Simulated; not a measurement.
# The substitutional impurity S_Cl in ThCl4 (I4_1/amd) at charge 0, part 2 of 2

How does the lattice of ThCl4 (I4_1/amd) respond to S_Cl at charge 0, and which states lie at the filling edge? The model is a cell of 40 host atoms with 1 Cl taken out and 1 S put in.

Plane-wave PAW DFT, PBEsol; relaxation and single points of a defect supercell.

So far: The structure; Relaxing the atoms, PBEsol.

## (3) Levels and charges at this geometry

Level of this step: plane-wave PAW DFT, PBEsol; single point of a neutral defect supercell on the structure relaxed with PBEsol.

Defect states can disperse in a cell of this size, so the energy is taken again at a 2×2×2 shifted mesh, on the relaxed structure. This run also reports how far each state near the gap is spread, and the spin density at the nuclei.

The sampling is now a 2×2×2 shifted mesh.

q0_M1.point/input.yaml reads:

```yaml
crystal:
  checkpoint: "../q0_M1.relax.run"
  host: checkpoint
basis:
  ecutwfc: 420
  xc_grid: 2
hamiltonian:
  xc: pbesol
kpoints:
  mp_grid: { grid: [2, 2, 2], shift: [0.5, 0.5, 0.5] }
magnetization:
  spin_polarized: true
  initial_magnetization: 1
  spin_locking: { lock_magnetization: hard }
scf:
  occupations: { method: fermi_dirac, width: 0.01 }
  max_iter: 60
output:
  forces: true
  eigenvalues: true
  charged_corrections:
    epsilon: [4.06, 4.06, 3.65]
    static_epsilon: [11.69, 11.69, 6.61]
    defect_position: [0.620679, 0.30619, 0.69381]
  eigenstates: { localisation: true }
  populations: true
  efg: {}
  band_densities: [{ bands: [v1, v1] }, { bands: [c1, c1] }]
  write_density: true
  write_potential: true
  volumetric_format: npy
checkpoint:
  read: "../q0_M1.relax.run"
  write: "../q0_M1.point.run"
  compress: false
  write_wavefunctions: false
  write_every: 100000
```

Started as:

```bash
dft run input.yaml --threads 4 --pin off --max-ram 7536MiB --backend cpu --events-out ev --progress --plain --runs-dir out
```

Numbers of over 12 decimals in the logs are rounded to 6 here.

The program printed:

```text
[...]
crystal.checkpoint: the structure is that of <dir>, a `relax` run, at its step 6: its result, under pbesol at a charge of 0 e; 40 atoms read, 0 with a starting moment; crystal.structure_sha256 for this input is
Th: projections on atomic orbitals take those of the free atom [Xe 4f14 5d10] 5f0 6s2 6p6 6d2 7s2, of charge +0.00 (hamiltonian.pseudopotentials.projection_atoms); [...]
Th: output.efg is read without spin–orbit coupling, which moves field gradients at and beside such atoms by some per cent and up to a factor of two; PAW files take it under magnetization.noncollinear and magnetization.spin_orbit
[...]
Crystal: 40 atoms, lattice volume = 1070.020 Å³
Basis set: ecut = 420 eV, 20853 PW (Γ), exchange–correlation on 160×160×160 points (8 copies of the dense FFT grid, shifted against one another)
Bands: 200, of which v1, the nominal top of the filled ones, is band 160 counted from 1 (159 counted from 0)
Symmetry: 1 space group operations
[...]
k-points: 4 of 8 (time reversal used)
[...]
Starting moments: Σ|m| = 1 μB on 40 of 40 sites; this step starts from the density that it was given
[...]
SCF iter   5: F=-138302.829113 eV  HF=-138302.829113 eV  |F-HF|=9.05e-9  |Δ(HF+E_count)|=   1.47e-7  Δρ=7.47e-7 (↑6.52e-7 ↓7.47e-7)  dr2=4.12e-8  dr2_m=5.05e-10  M=1.000 μB ∫|m|=1.076 μB  ethr=3.13e-11  ⟨swp⟩=11.4  Hψ=11036  notcnv=0
SCF 1 converged in 5 iterations: F = -138302.829113 eV  dr2 = 4.12e-8
[...]
SCF converged after 5 iterations
Magnetization: 1.0000 μB (160.0000 up, 159.0000 down)
Absolute magnetization: 1.0771 μB (∫|ρ↑−ρ↓|, with the PAW one-centre terms)
[...]
Per-site moments (μB) at R_I (Å): [(0.000296211, 1.116946), (0.000276877, 1.112246), (0.000277441, 1.117420), [... 37 left out ...]
Free energy (F): -138302.829113 eV
[...]
Internal energy: -138302.829113 eV  (E = F + TS)
E sigma→0 (E₀):  -138302.829113 eV
Fermi energy:    5.167456 (↑ 6.323675, ↓ 5.167351) eV
[...]
--- Forces (eV/Å), atoms counted from 1 ---
  atom   1  Th    -0.00432360     0.00057742     0.00338568
  atom   2  Th    -0.01257089    -0.00195575    -0.00515791
  [... 1 atom left out ...]
  atom   4  Th    -0.01238757     0.02469087     0.00053539
  [... 2 atoms left out ...]
  atom   7  Th     0.00507753    -0.02691144    -0.02106285
  [... 3 atoms left out ...]
  atom  11  S      0.00156880    -0.00509625     0.02895947
  [... 1 atom left out ...]
  atom  13  Cl     0.00069048     0.00297588     0.00588347
  [... 5 atoms left out ...]
  atom  19  Cl    -0.00482137    -0.00241412    -0.00106148
  [... 4 atoms left out ...]
  atom  24  Cl     0.00513498     0.00497633    -0.00153410
  [... 5 atoms left out ...]
  atom  30  Cl     0.00595759    -0.00004718    -0.00073707
  [... 5 atoms left out ...]
  atom  36  Cl     0.00275822    -0.00494931     0.00343581
  [... 1 atom left out ...]
  atom  38  Cl     0.00066081     0.00145021     0.00036259
  atom  39  Cl    -0.00278464     0.00776761     0.00345629
  [... 1 atom left out ...]
  max |Σ_I F_I| component: 7.67e-5 eV/Å
--- PAW observables at the nuclei: V_zz in 10²¹ V/m², potentials from the cell's mean, atoms counted from 1 ---
  [... 6 lines on atoms farther from the defect left out ...]
  atom   4  Th V_zz =   +15.439323   η = 0.6187   by run symmetry: allowed
            electrostatic potential = -20409.075750 V   contact ρ = 31035274.661119 e/Å³   contact ρ_s (e/Å³): all electrons -0.378736, valence -0.339148
  [... 4 lines on atoms farther from the defect left out ...]
  atom   7  Th V_zz =   +19.908511   η = 0.2006   by run symmetry: allowed
[...]
atom  11  S  V_zz =   +21.591061   η = 0.1761   by run symmetry: allowed
[...]
atom  13  Cl V_zz =    +5.307918   η = 0.1027   by run symmetry: allowed
[...]
atom  19  Cl V_zz =    +5.080354   η = 0.3956   by run symmetry: allowed
[...]
atom  24  Cl V_zz =    -9.450104   η = 0.5835   by run symmetry: allowed
[...]
atom  30  Cl V_zz =    +5.060560   η = 0.4185   by run symmetry: allowed
[...]
atom  36  Cl V_zz =    +5.955502   η = 0.2501   by run symmetry: allowed
[...]
atom  38  Cl V_zz =    +5.312504   η = 0.1013   by run symmetry: allowed
[...]
atom  39  Cl V_zz =    +5.588467   η = 0.1727   by run symmetry: allowed
[...]
--- Band table (eV; the first three rows and the last of 8) ---
[...]
[... further k-points left out ...]
--- Löwdin populations: 40 sites ---
  site symbol       q [e]    m [muB]
     0     Th     11.2341     0.0007
     1     Th     11.2362     0.0005
  [... 1 atom left out ...]
     3     Th     11.2978     0.0013
  [... 2 atoms left out ...]
     6     Th     11.3014     0.0281
  [... 3 atoms left out ...]
    10      S      6.0850     0.6942
  [... 1 atom left out ...]
    12     Cl      7.1537     0.0040
  [... 5 atoms left out ...]
    18     Cl      7.1668     0.0080
  [... 4 atoms left out ...]
    23     Cl      7.0955     0.2127
  [... 5 atoms left out ...]
    29     Cl      7.1667     0.0079
  [... 5 atoms left out ...]
    35     Cl      7.1516     0.0115
  [... 1 atom left out ...]
    37     Cl      7.1534     0.0037
    38     Cl      7.1567     0.0001
  [... 1 atom left out ...]
  spilling = 0.003260 (of n_electrons = 319.000000)
--- Band densities, each state counted as filled ---
  window                                       electrons  max residual (eV)  cut levels
  bands: [v1, v1]                    1.000000 + 1.000000             5.0e-4           0
  bands: [c1, c1]                    1.000000 + 1.000000             4.7e-4           0
```

The job ended after 1.8 min (4 threads of Arm Neoverse V1, shared host; peak memory 4.3 GiB).

In the SCF lines HF is the Harris–Foulkes energy and dr2 the Hartree energy of the density residual, in eV; the loop may stop once dr2 is under the threshold and the program's other checks hold. Hψ counts applications of the Hamiltonian.

Under PBEsol at a 2×2×2 shifted mesh the largest force component on this structure is 0.03 eV/Å.

From eigenstates.tsv, first k-point; energies on the run's zero. The participation number counts the atoms that a state is spread over, of 40; bands count from 0.

```tsv
spin	band	energy (eV)	occupation	participation	largest share on	share
down	153	3.765	1.00	22.7	Cl12	0.09
down	154	3.780	1.00	19.5	Cl10	0.11
down	155	3.826	1.00	21.9	Cl16	0.10
down	156	3.992	1.00	25.5	S11	0.08
down	157	4.159	1.00	6.3	S11	0.37
down	158	4.738	1.00	1.9	S11	0.72
down	159	5.609	0.00	2.5	S11	0.59
down	160	7.968	0.00	9.5	Th3	0.16
down	161	7.972	0.00	10.3	Th5	0.13
down	162	7.980	0.00	9.7	Th1	0.16
down	163	7.985	0.00	8.4	Th5	0.19
up	154	3.777	1.00	19.0	Cl10	0.11
up	155	3.824	1.00	21.6	Cl16	0.10
up	156	3.936	1.00	13.6	S11	0.20
up	157	4.066	1.00	18.4	S11	0.16
up	158	4.518	1.00	2.0	S11	0.70
up	159	4.707	1.00	2.9	S11	0.52
up	160	7.966	0.00	9.7	Th3	0.16
up	161	7.970	0.00	10.2	Th5	0.13
up	162	7.979	0.00	9.9	Th1	0.15
up	163	7.984	0.00	8.4	Th5	0.19
up	164	7.997	0.00	8.8	Th5	0.18
```

Under PBEsol at the first k-point of a 2×2×2 shifted mesh, the highest filled state is spin down, spread over 2 of 40 atoms, and the lowest empty one, 0.87 eV above it, is spin down, spread over 3 of 40 atoms.

Löwdin populations of the atoms near the centre, and their excess over far atoms of the same element, which can also hold differences between inequivalent host sites (the log counts sites from 0):

```tsv
atom	distance from the centre (Å)	electrons	excess
S11	0.25	6.085	-
Th7	2.78	11.301	0.065
Th4	2.97	11.298	0.062
Cl24	3.00	7.096	-0.064
Cl36	3.14	7.152	-0.008
Cl30	3.39	7.167	0.007
Cl19	3.41	7.167	0.007
Cl13	3.64	7.154	-0.006
```

The largest moments in the atoms' spheres: S11 0.53, Cl24 0.19, Th7 0.02, Cl36 0.01, Cl30 0.01, Cl19 0.01 μB.

Isotropic hyperfine couplings from the contact spin densities (Fermi contact term with core polarisation, no dipolar part), the largest:

```tsv
atom	isotope	distance from the centre (Å)	contact spin density (e/Å³)	A (MHz)
Cl24	35Cl	3.00	0.303	19.7
S11	33S	0.25	0.223	11.3
Cl36	35Cl	3.14	0.145	9.4
Th4	229Th	2.97	-0.379	-8.1
Cl30	35Cl	3.39	0.0756	4.9
Cl19	35Cl	3.41	0.0747	4.9
Th7	229Th	2.78	-0.129	-2.7
Th5	229Th	5.83	0.108	2.3
Cl40	35Cl	6.33	0.0274	1.8
Cl15	35Cl	6.33	0.0249	1.6
```

Spin density in the bc plane at fractional x = 0.621, through the centre, with atoms of Th and S and Cl within 0.45 Å of it.

Values in e/Å³, 13 rows by 16 columns, each cell a mean:
```
0.00 0.00 0.00 0.00 0.00 0.00 0.00 0.00 0.00 0.00 0.00 0.00 0.00 0.00 0.00 0.00
0.00 0.00 0.00 0.00 0.00 0.00 0.00 0.00 0.00 0.00 0.00 0.00 0.00 0.00 0.00 0.00
0.00 0.00 0.01 0.06 0.07 0.01 0.00 0.00 0.00 0.00 0.00 0.00 0.00 0.00 0.00 0.00
0.00 0.00 0.01 0.10 0.28 0.05 0.01 0.00 0.00 0.00 0.00 0.00 0.00 0.00 0.00 0.00
0.00 0.00 0.00 0.01 0.04 0.05 0.15 0.03 0.00 0.00 0.00 0.00 0.00 0.00 0.00 0.00
0.00 0.00 0.00 0.00 0.00 0.02 0.08 0.03 0.00 0.00 0.00 0.00 0.00 0.00 0.00 0.00
0.00 0.00 0.00 0.00 0.00 0.00 0.00 0.00 0.00 0.01 0.00 0.00 0.00 0.00 0.00 0.00
0.00 0.00 0.00 0.00 0.00 0.00 0.00 0.00 0.00 0.00 0.00 0.00 0.00 0.00 0.00 0.00
0.00 0.00 0.00 0.00 0.00 0.00 0.00 0.00 0.00 0.00 0.00 0.00 0.00 0.00 0.00 0.00
0.00 0.00 0.00 0.00 0.00 0.00 0.00 0.00 0.00 0.00 0.00 0.00 0.00 0.00 0.00 0.00
0.00 0.00 0.00 0.00 0.00 0.00 0.00 0.00 0.00 0.00 0.00 0.00 0.00 0.00 0.00 0.00
0.00 0.00 0.00 0.00 0.00 0.00 0.00 0.00 0.00 0.00 0.00 0.00 0.00 0.00 0.00 0.00
0.00 0.00 0.00 0.00 0.00 0.00 0.00 0.00 0.00 0.00 0.00 0.00 0.00 0.00 0.00 0.00
```
Columns run along b (11.3 Å), rows up along c (11.9 Å). Atoms in or near the plane, at fractional coordinates: Th at (0.12, 0.38), S at (0.32, 0.67), Cl at (0.95, 0.87).

Valence density in the bc plane at fractional x = 0.621, through the centre, with atoms of Th and S and Cl within 0.45 Å of it. It is the smooth field of the valence electrons, not physical close to the nuclei.

Ten even steps from '0' (0.0 e/Å³) to '9' (1.7 e/Å³), each cell a mean:
```
00000000000000000001111000012210
10000000000001221000111100137874
62000000000001466310011110138858
94100000000001368731001111114866
74100000110000124542000111111368
21100001333100001111000011110012
00000002555531000000000012210000
00000001453453100000000023431000
00000000146664100000000025885200
00000000012443100000000013798520
00000000000111110000000000256521
11100000000001111111000000012221
24553100000001111111100000000001
37988520011111111111000000000000
16844762113554211000000000000000
12685785113788420000010000000011
11147874111478631000134310000011
00001232100124421000147863100001
00000011100000110000026997300000
00000001111000000000002576310000
00000000121100000000000122210000
00000000011100000000000000000000
00000000000000000000000000000000
00000000000000000000100000000000
```
Columns run along b (11.3 Å), rows up along c (11.9 Å). Atoms in or near the plane, at fractional coordinates: Th at (0.12, 0.38), S at (0.32, 0.67), Cl at (0.95, 0.87).

Electrostatic potential energy in the bc plane at fractional x = 0.621, through the centre, with atoms of Th and S and Cl within 0.45 Å of it. With pseudopotentials it is smooth inside the atoms' cores, unlike the true potential.

Ten even steps from '_' (-35 eV) to '@' (12 eV), each cell a mean:
```
@@@@@@@@@@@@@@@@@@@@@@@@@@@@@@@@@@@@@@@@@@%%@@@@@@@@@@%%%%%%%%@@
@@@@@@@@@@@@@@@@@@@@@@@@@@@@%%%%@@@@@@@@%%%%%%%%@@@@@@##==::--**
==%%@@@@@@@@@@@@@@@@@@@@@@@@##++++##@@@@@@%%%%%%%%%%%%%%--______
..**@@@@@@@@@@@@@@@@@@@@@@@@%%==--==##@@@@%%%%######%%%%**::____
--**@@@@@@@@@@@@@@@@@@@@@@@@@@%%**++##%%@@%%%%##****##%%%%##++::
%%%%@@@@@@@@@@%%**++##%%@@@@@@@@@@%%@@@@@@@@%%%%##**####%%%%@@%%
@@@@@@@@@@@@@@##--__..--##@@@@@@@@@@@@@@@@@@@@@@%%%%##%%%%@@@@@@
@@@@@@@@@@@@@@%%++..::..::##@@@@@@@@@@@@@@@@@@@@%%######%%@@@@@@
@@@@@@@@@@@@@@@@%%++::....++%%@@@@@@@@@@@@@@@@@@%%**--::++%%@@@@
@@@@@@@@@@@@@@@@@@@@##**++##%%@@@@@@@@@@@@@@@@@@@@##==..::**%%@@
@@@@@@@@@@@@@@@@@@@@@@%%%%%%%%%%@@@@@@@@@@@@@@@@@@@@%%**++**%%%%
######%%%%@@@@@@@@@@@@%%%%####%%%%%%%%@@@@@@@@@@@@@@@@@@%%%%%%%%
**--::--++##%%@@@@@@@@%%%%##****##%%%%%%@@@@@@@@@@@@@@@@@@@@%%##
++________::**%%@@@@@@%%%%%%##**####%%%%@@@@@@@@@@@@@@@@@@@@%%##
**..________..++%%%%##****##%%######%%%%@@@@@@@@@@@@@@@@@@@@@@%%
%%++..________--##%%##==::--**%%%%%%%%@@@@@@@@@@@@@@@@@@@@@@@@@@
@@%%**--..____--**%%%%##==::++%%@@@@@@@@%%%%####%%@@@@@@@@@@@@@@
@@@@%%%%**++++**##%%@@@@%%####%%@@@@@@@@@@##--::==##@@@@@@@@@@@@
@@@@@@@@@@%%%%%%%%%%@@@@@@@@@@@@@@@@@@@@@@%%==____--%%@@@@@@@@@@
@@@@@@@@@@@@@@@@%%%%@@@@@@@@@@@@@@@@@@@@@@@@%%++--==##@@@@@@@@@@
@@@@@@@@@@@@@@@@@@%%%%@@@@@@@@@@@@@@@@@@@@@@@@@@%%%%%%@@@@@@@@@@
@@@@@@@@@@@@@@@@@@@@@@@@@@@@@@@@@@@@@@@@@@@@@@@@@@@@@@@@@@@@@@@@
@@@@@@@@@@@@@@@@@@@@@@@@@@@@@@@@@@@@@@@@@@@@@@@@@@@@@@@@@@@@@@@@
@@@@@@@@@@@@@@@@@@@@@@@@@@@@@@@@@@@@@@@@@@@@@@@@@@@@@@@@@@@@@@@@
```
Columns run along b (11.3 Å; values clipped at the 3rd and 97th percentile), rows up along c (11.9 Å). Atoms in or near the plane, at fractional coordinates: Th at (0.12, 0.38), S at (0.32, 0.67), Cl at (0.95, 0.87).

From the caveats of place-levels on the PBEsol run of this state at a 2×2×2 shifted mesh, each cut to its opening words:

- charge 0 (1 μB): its displacements don't fall off away from the defect: farther atoms stand 0.034 Å off the host's places
- charge 0 (1 μB): flagged: stability check not made

## (4) Outcome

```
charge                                                                 : 0
total moment                                                           : 1.00 μB, locked in the input
energy gained in the first finished relaxation of this state as set up : 0.97 eV, from the randomly displaced start
largest displacement from the ideal sites                              : 0.25 Å
neighbours of S11                                                      : Th 2.73, Cl 2.76, Th 2.78, Cl 3.17, Cl 3.59, Cl 3.60, Cl 3.60, Cl 3.61 Å
move of S11 off its site                                               : 0.25 Å
highest filled state at the first k-point                              : spin down, spread over 2 of 40 atoms
lowest empty state at the first k-point                                : 0.87 eV above it, spin down, spread over 3 of 40 atoms
largest moment in an atom's sphere                                     : 0.53 μB on S11
largest contact hyperfine coupling                                     : 19.7 MHz (35Cl, Cl24)
```

What this shows: At charge 0 the cell relaxes by 0.97 eV from its start (a figure that depends in part on that start) in its first finished relaxation; after the last one (PBEsol) atoms stand up to 0.25 Å from the ideal sites; at the first k-point the highest filled state is spread over 2 of 40 atoms and the lowest empty one lies 0.87 eV above it. place-levels (PBEsol) holds charge 0 at 1 μB, and puts (0/−1) at 1.19 eV above the valence top, with a gap of 3.72 eV. The energy fell by 0.969 eV from the randomly displaced start; against the sites as typed, S11 ends farthest off, by 0.25 Å, once the mean shift is taken out. Keep in mind: PBEsol makes the gap too small and tends to spread out bound carriers; spin–orbit coupling, which can matter with heavy atoms, is left out.

[Logs are printed without paths, hosts, clocks, repeated set-up lines and the standing remarks that a program may print on its own settings, such as how far it seeks lower states.]

[Hosts, paths, dates, database ids (printed as entryN), source tags and the programs' standing remarks are cut or masked in the printed files.]

[A defect's name tells the site on which it was built; relaxed atoms can leave that site.]

[For some hosts the program warned that the k-mesh of the response run may be too coarse for force constants and the static dielectric constant; such warnings are not shown here.]
